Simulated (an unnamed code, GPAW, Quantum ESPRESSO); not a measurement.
# Bands by layer and vacuum level of monolayer T-TaSe2, part 5 of 8

Aim: the bands that angle-resolved photoemission would see on monolayer T-TaSe2, and the vacuum level. The plain 1×1 cell leaves out the charge-density wave that the real sheet forms. Spin–orbit coupling is left out of the bands unless a step names it.

unnamed code, Quantum ESPRESSO 7.5 and GPAW 26.7.0; DFT, LDA, plane-wave PAW, default files, scalar-relativistic (the session's first sound run).

So far, work function, upper face (eV): 4.92 in steps 3, 4 and 6.

## (7) Projected DOS and spectra

Level of this step: DFT, LDA, plane waves, ultrasoft GBRV pseudopotentials, scalar-relativistic (Quantum ESPRESSO).

projwfc.x splits the states by atom and shell, which the spectra need, since each shell has its own cross section.

projwfc.in reads:

```
&projwfc
  prefix = 'pes'
  outdir = './tmp'
  filpdos = 'pes'
  ngauss = 0
  degauss = 0.01102
  DeltaE = 0.05
  Emin = -29.54
  Emax = 12.46
/
```

Started as:

```console
OMP_NUM_THREADS=1 mpirun -n 4 projwfc.x -in projwfc.in > projwfc.out
```

The log of the run:

```text
[banner, memory and clock lines left out]
Program PROJWFC v.7.5 starts

          URL

     ./tmp/pes.save/

     IMPORTANT: XC functional enforced from input :
     Exchange-correlation= PZ
                           (   1   1   0   0   0   0   0)
     Any further DFT definition will be discarded
     Please, verify this is what you really want

     negative rho (up, down):  4.695E-02 4.695E-02

     Gaussian broadening (read from input): ngauss,degauss=   0    0.011020

     Calling projwave ....
     one sub-group per band group will be used

     linear algebra parallelized on   4 procs

  Problem Sizes
  natomwfc =           21
  nx       =           11
  nbnd     =           21
  nkstot   =           38
  npwx     =         1308
  nkb      =           61

     Atomic states used for projection
     (read from pseudopotential files):

     state #   1: atom   1 (Se ), wfc  1 (l=0 m= 1)
     state #   2: atom   1 (Se ), wfc  2 (l=1 m= 1)
     state #   3: atom   1 (Se ), wfc  2 (l=1 m= 2)
     state #   4: atom   1 (Se ), wfc  2 (l=1 m= 3)
     state #   5: atom   2 (Ta ), wfc  1 (l=0 m= 1)
     state #   6: atom   2 (Ta ), wfc  2 (l=1 m= 1)
     state #   7: atom   2 (Ta ), wfc  2 (l=1 m= 2)
     state #   8: atom   2 (Ta ), wfc  2 (l=1 m= 3)
     state #   9: atom   2 (Ta ), wfc  3 (l=2 m= 1)
     state #  10: atom   2 (Ta ), wfc  3 (l=2 m= 2)
     state #  11: atom   2 (Ta ), wfc  3 (l=2 m= 3)
     state #  12: atom   2 (Ta ), wfc  3 (l=2 m= 4)
     state #  13: atom   2 (Ta ), wfc  3 (l=2 m= 5)
     state #  14: atom   2 (Ta ), wfc  4 (l=0 m= 1)
     state #  15: atom   2 (Ta ), wfc  5 (l=1 m= 1)
     state #  16: atom   2 (Ta ), wfc  5 (l=1 m= 2)
     state #  17: atom   2 (Ta ), wfc  5 (l=1 m= 3)
     state #  18: atom   3 (Se ), wfc  1 (l=0 m= 1)
     state #  19: atom   3 (Se ), wfc  2 (l=1 m= 1)
     state #  20: atom   3 (Se ), wfc  2 (l=1 m= 2)
     state #  21: atom   3 (Se ), wfc  2 (l=1 m= 3)

 k =   0.0000000000  0.0000000000  0.0000000000
==== e(   1) =   -68.00669 eV ====
     psi = 0.973*[#   5]+0.008*[#   2]+0.008*[#  19]+0.006*[#  14]+0.003*[#   9]
          +0.001*[#   1]+0.001*[#  18]
    |psi|^2 = 1.000
==== e(   2) =   -34.49052 eV ====
     psi = 0.977*[#   6]+0.008*[#  15]+0.004*[#   2]+0.004*[#  19]+0.003*[#   1]
          +0.003*[#  18]
    |psi|^2 = 1.000
==== e(   3) =   -34.44004 eV ====
     psi = 0.489*[#   7]+0.489*[#   8]+0.009*[#  16]+0.009*[#  17]
    |psi|^2 = 1.000
==== e(   4) =   -34.44004 eV ====
     psi = 0.489*[#   7]+0.489*[#   8]+0.009*[#  16]+0.009*[#  17]
    |psi|^2 = 1.000
==== e(   5) =   -14.49572 eV ====
     psi = 0.381*[#  14]+0.298*[#   1]+0.298*[#  18]+0.010*[#   5]+0.006*[#   2]
          +0.006*[#  19]+0.001*[#   9]
    |psi|^2 = 0.999
==== e(   6) =   -13.28990 eV ====
     psi = 0.396*[#  15]+0.293*[#   1]+0.293*[#  18]+0.016*[#   6]
    |psi|^2 = 0.999
==== e(   7) =    -5.84574 eV ====
     psi = 0.276*[#   9]+0.261*[#   2]+0.261*[#  19]+0.076*[#  14]+0.050*[#   1]
          +0.050*[#  18]+0.016*[#   5]
    |psi|^2 = 0.992
==== e(   8) =    -2.47266 eV ====
     psi = 0.239*[#  12]+0.239*[#  13]+0.097*[#   3]+0.097*[#   4]+0.097*[#  20]
          +0.097*[#  21]+0.064*[#  10]+0.064*[#  11]
    |psi|^2 = 0.995
==== e(   9) =    -2.47266 eV ====
     psi = 0.239*[#  12]+0.239*[#  13]+0.097*[#   3]+0.097*[#   4]+0.097*[#  20]
          +0.097*[#  21]+0.064*[#  10]+0.064*[#  11]
    |psi|^2 = 0.995
==== e(  10) =    -2.18766 eV ====
     psi = 0.486*[#   2]+0.486*[#  19]+0.013*[#  15]+0.007*[#   6]
    |psi|^2 = 0.994
==== e(  11) =     0.42281 eV ====
     psi = 0.641*[#   9]+0.154*[#   2]+0.154*[#  19]+0.005*[#   1]+0.005*[#  18]

    |psi|^2 = 0.961
==== e(  12) =     0.77615 eV ====
     psi = 0.244*[#   3]+0.244*[#   4]+0.244*[#  20]+0.244*[#  21]+0.007*[#  16]
          +0.007*[#  17]
    |psi|^2 = 0.991
==== e(  13) =     0.77615 eV ====
     psi = 0.244*[#   3]+0.244*[#   4]+0.244*[#  20]+0.244*[#  21]+0.007*[#  16]
          +0.007*[#  17]
    |psi|^2 = 0.991
==== e(  14) =     0.81302 eV ====
     psi = 0.314*[#  10]+0.314*[#  11]+0.162*[#  12]+0.162*[#  13]+0.008*[#   3]
          +0.008*[#   4]+0.008*[#  20]+0.008*[#  21]
    |psi|^2 = 0.985
==== e(  15) =     0.81302 eV ====
     psi = 0.314*[#  10]+0.314*[#  11]+0.162*[#  12]+0.162*[#  13]+0.008*[#   3]
          +0.008*[#   4]+0.008*[#  20]+0.008*[#  21]
    |psi|^2 = 0.985
==== e(  16) =     4.48061 eV ====
     psi = 0.181*[#  14]+0.052*[#   1]+0.052*[#  18]+0.044*[#   9]+0.018*[#   2]
          +0.018*[#  19]
    |psi|^2 = 0.367
[...]
psi = 0.144*[#   3]+0.144*[#   4]+0.144*[#  20]+0.144*[#  21]+0.110*[#  10]
          +0.110*[#  11]+0.093*[#  12]+0.093*[#  13]
[...]
psi = 0.144*[#   3]+0.144*[#   4]+0.144*[#  20]+0.144*[#  21]+0.110*[#  10]
          +0.110*[#  11]+0.093*[#  12]+0.093*[#  13]
[...]
psi = 0.040*[#  15]+0.012*[#   1]+0.012*[#  18]
[...]
psi = 0.139*[#  14]+0.038*[#   1]+0.038*[#  18]+0.016*[#   2]+0.016*[#  19]
          +0.015*[#   9]
[...]
psi = 0.259*[#  15]+0.093*[#   1]+0.093*[#  18]+0.005*[#   2]+0.005*[#  19]

[...]
k =   0.0000000000  0.0962250449  0.0000000000
[...]
+0.002*[#   9]+0.002*[#  14]
[...]
+0.003*[#  18]
[...]
psi = 0.489*[#   7]+0.489*[#   8]+0.009*[#  16]+0.009*[#  17]
[...]
+0.011*[#   5]+0.005*[#   2]+0.005*[#  19]+0.001*[#   9]+0.001*[#   3]
          +0.001*[#   4]+0.001*[#  20]+0.001*[#  21]
[...]
+0.005*[#  11]
[...]
+0.050*[#  18]+0.015*[#   5]+0.002*[#  16]+0.002*[#  17]
[...]
+0.063*[#   4]+0.063*[#  20]+0.063*[#  21]+0.051*[#  10]+0.051*[#  11]
          +0.022*[#  15]
[...]
+0.101*[#  21]+0.074*[#  10]+0.074*[#  11]+0.002*[#  16]+0.002*[#  17]

[...]
+0.040*[#   4]+0.040*[#  20]+0.040*[#  21]+0.006*[#   6]+0.002*[#  10]
          +0.002*[#  11]
[...]
+0.081*[#  10]+0.081*[#  11]+0.026*[#  12]+0.026*[#  13]+0.017*[#  14]
          +0.016*[#   1]+0.016*[#  18]+0.012*[#   2]+0.012*[#  19]+0.004*[#  16]
          +0.004*[#  17]
[...]
+0.134*[#  21]+0.074*[#  12]+0.074*[#  13]+0.005*[#  16]+0.005*[#  17]

[...]
+0.042*[#  12]+0.042*[#  13]+0.006*[#   3]+0.006*[#   4]+0.006*[#  20]
          +0.006*[#  21]+0.002*[#  16]+0.002*[#  17]+0.002*[#   1]+0.002*[#  18]

[...]
+0.002*[#  17]
[...]
+0.001*[#  15]+0.001*[#  16]+0.001*[#  17]
[...]
+0.003*[#  17]+0.003*[#  15]
[...]
+0.010*[#  17]+0.006*[#  15]
[...]
+0.002*[#   9]+0.001*[#  14]
[...]
+0.003*[#   2]+0.003*[#  19]+0.003*[#  10]+0.003*[#  11]
[...]
+0.003*[#  18]+0.002*[#   2]+0.002*[#  19]
[...]
+0.009*[#  20]+0.009*[#  21]+0.004*[#  10]+0.004*[#  11]
[...]
psi = 0.003*[#  12]+0.003*[#  13]+0.001*[#  14]+0.001*[#  15]
[...]
k =   0.0000000000  0.2886751346  0.0000000000
[...]
+0.001*[#   9]+0.001*[#   1]+0.001*[#  18]
[...]
+0.001*[#   4]+0.001*[#  20]+0.001*[#  21]
[...]
+0.002*[#  20]+0.002*[#  21]+0.002*[#   2]+0.002*[#  19]
[...]
+0.002*[#   3]+0.002*[#   4]+0.002*[#  20]+0.002*[#  21]
[...]
+0.006*[#  15]+0.002*[#   7]+0.002*[#   8]
[...]
+0.002*[#  13]+0.002*[#   9]
[...]
+0.011*[#  15]+0.007*[#  14]
[...]
+0.077*[#  21]+0.063*[#  10]+0.063*[#  11]
[...]
+0.121*[#  21]+0.040*[#  12]+0.040*[#  13]
[...]
+0.004*[#  10]+0.004*[#  11]+0.003*[#   2]+0.003*[#  19]
[...]
+0.004*[#  17]+0.001*[#   5]
[...]
k =   0.0000000000  0.3849001794  0.0000000000
[...]
+0.001*[#  12]+0.001*[#  13]
[...]
+0.002*[#   1]+0.002*[#  18]+0.001*[#   2]+0.001*[#  19]
[...]
+0.010*[#   5]
[...]
k =   0.0000000000  0.4811252243  0.0000000000
[...]
+0.003*[#  15]
[...]
+0.002*[#   2]+0.002*[#   9]+0.002*[#  19]+0.002*[#   5]
[...]
+0.001*[#  21]
[...]
+0.007*[#  18]+0.005*[#   6]+0.002*[#   7]+0.002*[#   8]
[...]
+0.001*[#   6]
[...]
k =   0.0000000000 -0.5773502692  0.0000000000
[...]
+0.007*[#   1]+0.007*[#  18]+0.004*[#   7]+0.004*[#   8]
[...]
+0.006*[#   7]+0.006*[#   8]+0.003*[#  15]+0.003*[#   6]
[...]
+0.011*[#   4]+0.011*[#  20]+0.011*[#  21]+0.005*[#  14]
[...]
psi = 0.479*[#  12]+0.479*[#  13]+0.020*[#  10]+0.020*[#  11]
[...]
k =   0.0833333333  0.1443375673  0.0000000000
[...]
+0.007*[#  10]+0.007*[#  11]+0.004*[#   2]+0.004*[#  19]
[...]
+0.009*[#  20]+0.009*[#  21]+0.002*[#  10]+0.002*[#  11]
[...]
psi = 0.002*[#  12]+0.002*[#  13]
[...]
k =   0.0833333333  0.2405626121  0.0000000000
[...]
k =   0.0833333333  0.3367876570  0.0000000000
[...]
k =   0.0833333333  0.4330127019  0.0000000000
[...]
k =   0.0833333333  0.5292377467  0.0000000000
[...]
k =   0.1666666667  0.2886751346  0.0000000000
[...]
k =   0.1666666667  0.3849001794  0.0000000000
[...]
k =   0.1666666667  0.4811252243  0.0000000000
[...]
k =   0.1666666667  0.5773502691  0.0000000000
[...]
k =   0.2500000000  0.4330127018  0.0000000000
[...]
+0.008*[#  17]
[...]
+0.001*[#   5]
[...]
[... cut ...]
i|^2 = 0.920
[...]
+0.003*[#   2]+0.003*[#  19]+0.003*[#  10]+0.003*[#  11]
[...]
+0.009*[#  20]+0.009*[#  21]+0.004*[#  10]+0.004*[#  11]
[...]
psi = 0.003*[#  12]+0.003*[#  13]+0.001*[#  15]
[...]
k =   0.0000000000  0.2886751346  0.0000000000
[...]
+0.002*[#  20]+0.002*[#  21]+0.002*[#   2]+0.002*[#  19]
[...]
+0.002*[#   3]+0.002*[#   4]+0.002*[#  20]+0.002*[#  21]
[...]
+0.004*[#  10]+0.004*[#  11]+0.003*[#   2]+0.003*[#  19]
[...]
k =   0.0000000000  0.3849001794  0.0000000000
[...]
+0.002*[#   1]+0.002*[#  18]+0.001*[#   2]+0.001*[#  19]
[...]
+0.010*[#   5]
[...]
+0.003*[#  13]+0.002*[#   5]
[...]
k =   0.0000000000  0.4811252243  0.0000000000
[...]
+0.001*[#   2]+0.001*[#  19]
[...]
+0.006*[#  17]+0.002*[#   1]+0.002*[#  18]
[...]
+0.002*[#   4]+0.002*[#  20]+0.002*[#  21]
[...]
+0.003*[#  15]
[...]
+0.002*[#   2]+0.002*[#   9]+0.002*[#  19]+0.002*[#   5]
[...]
+0.001*[#  21]
[...]
+0.007*[#  18]+0.005*[#   6]+0.002*[#   7]+0.002*[#   8]
[...]
+0.001*[#   6]
[...]
+0.131*[#  21]+0.011*[#  12]+0.011*[#  13]
[...]
+0.001*[#   7]+0.001*[#   8]
[...]
+0.001*[#  16]+0.001*[#  17]
[...]
+0.011*[#   4]+0.011*[#  20]+0.011*[#  21]
[...]
+0.010*[#  15]+0.006*[#  14]
[...]
+0.003*[#  16]+0.003*[#  17]
[...]
+0.118*[#  21]+0.013*[#  12]+0.013*[#  13]
[...]
+0.044*[#  19]+0.041*[#   1]+0.041*[#  18]+0.032*[#   9]+0.029*[#  16]
          +0.029*[#  17]+0.008*[#   5]+0.001*[#   3]+0.001*[#   4]+0.001*[#  20]
          +0.001*[#  21]
[...]
psi = 0.145*[#  16]+0.145*[#  17]+0.069*[#   1]+0.069*[#  18]+0.067*[#   2]
          +0.067*[#  19]+0.061*[#  15]+0.036*[#  12]+0.036*[#  13]+0.034*[#   9]
          +0.030*[#  10]+0.030*[#  11]+0.005*[#   3]+0.005*[#   4]+0.005*[#  20]
          +0.005*[#  21]+0.002*[#   5]
    |psi|^2 = 0.809
==== e(  20) =     7.44548 eV ====
     psi = 0.043*[#  15]+0.009*[#  14]+0.007*[#   9]+0.006*[#   2]+0.006*[#  19]
          +0.005*[#  16]+0.005*[#  17]+0.004*[#   1]+0.004*[#   3]+0.004*[#   4]
          +0.004*[#  18]+0.004*[#  20]+0.004*[#  21]+0.004*[#  12]+0.004*[#  13]

    |psi|^2 = 0.114
==== e(  21) =     7.91029 eV ====
     psi = 0.028*[#  10]+0.028*[#  11]+0.024*[#   2]+0.024*[#  19]+0.016*[#  15]
          +0.015*[#   1]+0.015*[#  18]+0.013*[#  12]+0.013*[#  13]+0.001*[#  14]
          +0.001*[#  16]+0.001*[#  17]
    |psi|^2 = 0.185

 k =   0.0000000000 -0.5773502692  0.0000000000
==== e(   1) =   -67.99438 eV ====
     psi = 0.973*[#   5]+0.007*[#  14]+0.003*[#   3]+0.003*[#   4]+0.003*[#  20]
          +0.003*[#  21]+0.003*[#  12]+0.003*[#  13]
    |psi|^2 = 1.000
==== e(   2) =   -34.72007 eV ====
     psi = 0.483*[#   7]+0.483*[#   8]+0.007*[#  16]+0.007*[#  17]+0.006*[#   2]
          +0.006*[#  19]+0.002*[#   1]+0.002*[#  18]
    |psi|^2 = 1.000
==== e(   3) =   -34.50574 eV ====
     psi = 0.489*[#   7]+0.489*[#   8]+0.007*[#  16]+0.007*[#  17]+0.002*[#   3]
          +0.002*[#   4]+0.002*[#  20]+0.002*[#  21]
    |psi|^2 = 1.000
==== e(   4) =   -34.43106 eV ====
     psi = 0.977*[#   6]+0.004*[#  15]+0.004*[#   3]+0.004*[#   4]+0.004*[#  20]
          +0.004*[#  21]
    |psi|^2 = 1.000
==== e(   5) =   -12.88771 eV ====
     psi = 0.366*[#   1]+0.366*[#  18]+0.081*[#  10]+0.081*[#  11]+0.034*[#  12]
          +0.034*[#  13]+0.029*[#  14]+0.002*[#   2]+0.002*[#  19]+0.002*[#   9]

    |psi|^2 = 1.000
==== e(   6) =   -12.29114 eV ====
     psi = 0.379*[#   1]+0.
```

This step gave:

```
share of occupied states in no projected shell : 0.0059 of the occupied states in the window
DOS at the Fermi level                         : 1.563 states/eV/cell
```

The DOS has structure finer than the step of the table below, so its rows give means over 1 eV, whole bins alone (the curve runs from -16.8 to 5.43 eV). Peaks (eV: height): total -13.4: 4.05, -5.0: 4.71, -3.4: 3.63, -2.7: 3.58; Se 4p -5.0: 3.05, -3.4: 2.21, -2.6: 2.54, -2.2: 2.33; Ta 5d 1.1: 1.38, 1.8: 1.63, 2.4: 1.80, 3.0: 1.82; Se 4s -13.4: 2.81; Ta 6p -13.5: 0.639, -12.9: 0.475, -5.0: 0.586, 5.2: 0.313.

Table of DOS by E, zero at the Fermi level; means over each step; values in states/eV/cell:

```csv
E (eV),total,Se 4p,Ta 5d,Se 4s,Ta 6p,Ta 6s
-16,0,0,0,0,0,0
-15,0.230,0.00408,6.9e-4,0.131,0.0276,0.0657
-14,1.15,0.0166,0.0536,0.706,0.277,0.0917
-13,2.62,0.0210,0.283,1.90,0.378,0.0379
-12,0.00506,1.7e-5,1.6e-4,0.00385,0.00102,8.1e-6
-11,0,0,0,0,0,0
-10,0,0,0,0,0,0
-9,0,0,0,0,0,0
-8,0,0,0,0,0,0
-7,0.147,0.0855,0.0374,0.00176,6.4e-4,0.0200
-6,1.19,0.682,0.282,0.0597,0.0217,0.139
-5,2.36,1.44,0.512,0.0854,0.223,0.0809
-4,2.52,1.54,0.728,0.0974,0.108,0.0313
-3,3.12,1.97,0.921,0.0799,0.101,0.0298
-2,1.90,1.41,0.342,0.0504,0.0580,0.0183
-1,1.04,0.578,0.408,0.0108,0.0279,0.00526
0,1.44,0.503,0.882,0.00639,0.0130,0.00582
1,1.44,0.553,0.813,0.0138,0.0187,0.0105
2,1.59,0.357,1.13,0.0154,0.0323,0.0176
3,2.05,0.356,1.44,0.0593,0.0397,0.0521
4,2.20,0.708,0.902,0.0970,0.0476,0.114
```

(Continued in part 6 of 8.)

[Logs are printed without paths, hosts, clocks, repeated set-up lines and the standing remarks that a program may print on its own settings, such as how far it seeks lower states.]

[Hosts, paths, dates, database ids (printed as entryN), source tags and the programs' standing remarks are cut or masked in the printed files.]

[Maps of the electrostatic potential energy from the unnamed code leave out the sawtooth potential of an applied field or a dipole correction, so their vacuum need not be flat; work functions include it.]
